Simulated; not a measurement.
# Screening in Cs2InAgCl6 (Fm-3m), part 2 of 2

Aim: the electronic dielectric constant of Cs2InAgCl6 (Fm-3m) by perturbation theory, a sum over states and the RPA step of G0W0.

Linear response on LDA, plane waves, PAW. Known limits of the many-body steps: not at the basis limit; d shell near the gap, gap tends to lie low; no spin-orbit coupling; coarse k mesh.

So far. Step 2 (Response to a homogeneous field): One over ε∞ averages 0.26, near the quarter of exact exchange in PBE0. Step 3 (Independent-particle spectrum): The sum gives ε∞ = 4.21 without local fields.

In doubt: one-shot GW on d or f shells is unsure (step 4), so the values of those runs are not to be relied on.

**3. Independent-particle spectrum (continued)**

Level of this step: independent-particle optics on LDA, plane waves, PAW.

Independent particles, no local fields, Gaussian width 0.2 eV. Table of loss function, xx=yy=zz by photon energy; read off at these points:

```csv
photon energy (eV),"loss function, xx=yy=zz"
0.50,0
1.00,8.8e-4
1.50,0.00459
2.00,0.0104
2.50,0.0340
3.00,0.0485
3.50,0.0886
4.00,0.0723
4.50,0.0582
5.00,0.126
5.50,0.113
6.00,0.0965
6.50,0.109
7.00,0.126
7.50,0.125
8.00,0.160
8.50,0.170
9.00,0.233
9.50,0.274
10.00,0.299
10.50,0.288
11.00,0.280
11.50,0.263
12.00,0.357
12.50,0.294
13.00,0.294
13.50,0.301
14.00,0.280
14.50,0.336
15.00,0.360
15.50,0.576
16.00,0.877
16.30,0.964
16.50,0.907
17.00,0.779
17.50,1.05
18.00,1.12
18.50,1.49
19.00,1.73
19.50,1.73
20.00,1.62
20.50,2.06
20.90,2.19
21.00,2.16
21.50,2.08
22.00,1.96
22.50,1.72
23.00,1.35
23.50,1.39
24.00,1.45
24.20,1.58
24.50,1.23
25.00,1.07
```

**4. RPA screening from the G0W0 run**

G0W0 replaces the xc potential by the self-energy, built once from these orbitals. Only a window of levels is corrected, while the sums run over the empty bands that the input names.

This step: G0W0 on LDA, plane waves, PAW.

The input, input.yaml:

```yaml
crystal:
  lattice:
    - [0.0, 5.2345, 5.2345]
    - [5.2345, 0.0, 5.2345]
    - [5.2345, 5.2345, 0.0]
  atoms:
    - { symbol: Cs, position: [0.25, 0.25, 0.25] }
    - { symbol: Cs, position: [0.75, 0.75, 0.75] }
    - { symbol: In, position: [0.0, 0.0, 0.0] }
    - { symbol: Ag, position: [0.5, 0.5, 0.5] }
    - { symbol: Cl, position: [0.76021, 0.23979, 0.23979] }
    - { symbol: Cl, position: [0.23979, 0.76021, 0.23979] }
    - { symbol: Cl, position: [0.23979, 0.76021, 0.76021] }
    - { symbol: Cl, position: [0.76021, 0.23979, 0.76021] }
    - { symbol: Cl, position: [0.23979, 0.23979, 0.76021] }
    - { symbol: Cl, position: [0.76021, 0.76021, 0.23979] }
kpoints:
  mp_grid: { grid: [2, 2, 2] }
hamiltonian:
  xc: lda
scf:
  occupations: { method: fixed }
gw:
  n_empty_bands: 1078
  ecut_chi: 140.0
  qp_bands: [v3, c3]
  qp_kpoints: band_edges
  screening: { model: contour_deformation }
```

Run with:

```sh
dft run input.yaml --threads 3 --pin off --max-ram 92160MiB --backend cuda --events-out ev --progress --plain --runs-dir out --devices 1 --max-vram 13GiB  # rebuilt from the run's record
```

Numbers of over 12 decimals in the logs are rounded to 6 here.

The program printed:

```text
GPUs: using 1 of 1 available (devices: 1).
[...]
GPU FFT provider: cuFFT
GPU libraries: cuBLAS 13.8.2, cuFFT 12.4.0, cuSOLVER 12.3.4
Crystal: 10 atoms, lattice volume = 286.850 Å³
Basis set: ecut = 420 eV, 5601 PW (Γ)
Bands: 56, of which v1, the nominal top of the filled ones, is band 46 counted from 1 (45 counted from 0)
Symmetry: 48 space group operations
[...]
k-points: 3 of 8
[...]
2    45      2.9809   -21.2024     3.0777   -16.9320  0.7457     1.7461     1.7883  root
     2    46      3.8780   -28.4642     3.4613   -24.1714  0.7442     3.0250     3.0464  root
     2    47      7.3409   -13.6975    -3.7758   -18.3301  0.7622     8.1871     8.1977  root
     2    48      9.3126   -10.9479    -4.9578   -16.8495  0.7647    10.3013    10.2565  root
     2    49     10.1160    -5.5394    -3.9224   -10.3511  0.8105    11.0260    11.0053  root ?
[key lines of the parts left out:]
SCF converged after 8 iterations
Free energy (F): -30203.185192 eV
Fermi energy:    3.881655 eV
```

The job ended after 15 s (1 × NVIDIA H100 80GB HBM3 (shared by 6 runs) with 3 threads of AMD EPYC 7R13 (Zen 3), shared host; peak memory 2.2 GiB; 23 s of CPU time).

Numbers from this step:

```
bands summed                                 : 1124
RPA ε∞ on this mesh (eigenvalues)            : 4.290, 4.290, 4.290
plane waves in the screening matrix          : 1067
G0W0 gap on the mesh                         : 2.563 eV
k of the valence top                         : 0, -0.5, -0.5
k of the conduction bottom                   : 0, 0, 0
starting gap on the mesh                     : 0.8817 eV
least direct G0W0 gap on the computed points : 2.564 eV
```

The gap on the mesh goes from 0.88 eV to 2.56 eV, a correction of +1.68 eV. Between the two edge states, bare exchange in place of the xc potential would open the gap by 9.07 eV, and correlation takes back 7.39 eV.

Mean over the mesh in bins of 0.25 1/Å. Static inverse dielectric function, diagonal against length of q+G:

| length of q+G (Å⁻¹) | static inverse dielectric function, diagonal |
| --- | --- |
| 0.55 | 0.362 |
| 0.85 | 0.424 |
| 1.01 | 0.469 |
| 1.31 | 0.533 |
| 1.52 | 0.589 |
| 1.77 | 0.635 |
| 1.96 | 0.676 |
| 2.23 | 0.729 |
| 2.54 | 0.779 |
| 2.77 | 0.810 |
| 3.04 | 0.840 |
| 3.26 | 0.860 |
| 3.49 | 0.879 |
| 3.75 | 0.897 |
| 3.99 | 0.913 |
| 4.27 | 0.928 |
| 4.51 | 0.939 |
| 4.75 | 0.950 |
| 4.99 | 0.958 |
| 5.23 | 0.966 |
| 5.49 | 0.972 |
| 5.73 | 0.978 |
| 5.97 | 0.982 |

**5. The values together**

Times are wall times on 1 × NVIDIA H100 80GB HBM3 (shared by 6 runs) with 3 threads of AMD EPYC 7R13 (Zen 3), shared host, good to a factor of about two.

```
                                          method                           mesh  ε∞, low  middle  high  mean  time
perturbation theory (local fields and xc kernel)  4×4×4 (response on 64 points)     3.86    3.86  3.86  3.86  43 s
               sum over states (no local fields)                          4×4×4     4.21    4.21  4.21  4.21  43 s
           RPA with local fields, on the GW mesh                          2×2×2     4.29    4.29  4.29  4.29  15 s
```

**6. What came out**

```yaml
perturbation_theory_local_fields_and_xc_kernel: 3.86, 3.86, 3.86
sum_over_states_no_local_fields: 4.21, 4.21, 4.21
rpa_with_local_fields_on_the_gw_mesh: 4.29, 4.29, 4.29
```

**Reading.** Mean Born effective charge: Cs1 1.35, In3 3.59, Ag4 1.45, Cl5 -1.29 e. The most distinct maxima of the ε₂, xx=yy=zz lie at 3.5, 4.9, 8.6, 11.5 and 13.8 eV, the highest at 8.6 eV. The loss function, xx=yy=zz has its highest peak at 20.9 eV. The sum without local fields gives 4.21 in the mean against 3.86 by perturbation theory; local fields lower ε∞ and the xc kernel gives part of it back, though the sum also carries the error of its own mesh. The RPA values on the 2×2×2 mesh average 1.11 times those of perturbation theory (means 4.29 and 3.86). Without the xc kernel RPA should lie a little lower; it lies higher here. Perturbation theory sums its response on a denser mesh of its own, so the coarser sum of the GW run is the likely cause. LDA usually puts the gap too low, which tends to raise ε∞. Ions are clamped, so the lattice part of the static constant is not in these numbers.

[Paths, hosts, dates, memory and timing lines, banners, echoed tables and standing remarks are left out of the program output.]

[Logs are printed without paths, hosts, clocks, repeated set-up lines and the standing remarks that a program may print on its own settings, such as how far it seeks lower states.]

[Runs of the session that timed out or met a known fault of the program may be left out.]

[Cells called generated may have been cut or substituted from an entry of the Crystallography Open Database or the Materials Project.]

[Hosts, paths, dates, database ids (printed as entryN), source tags and the programs' standing remarks are cut or masked in the printed files.]
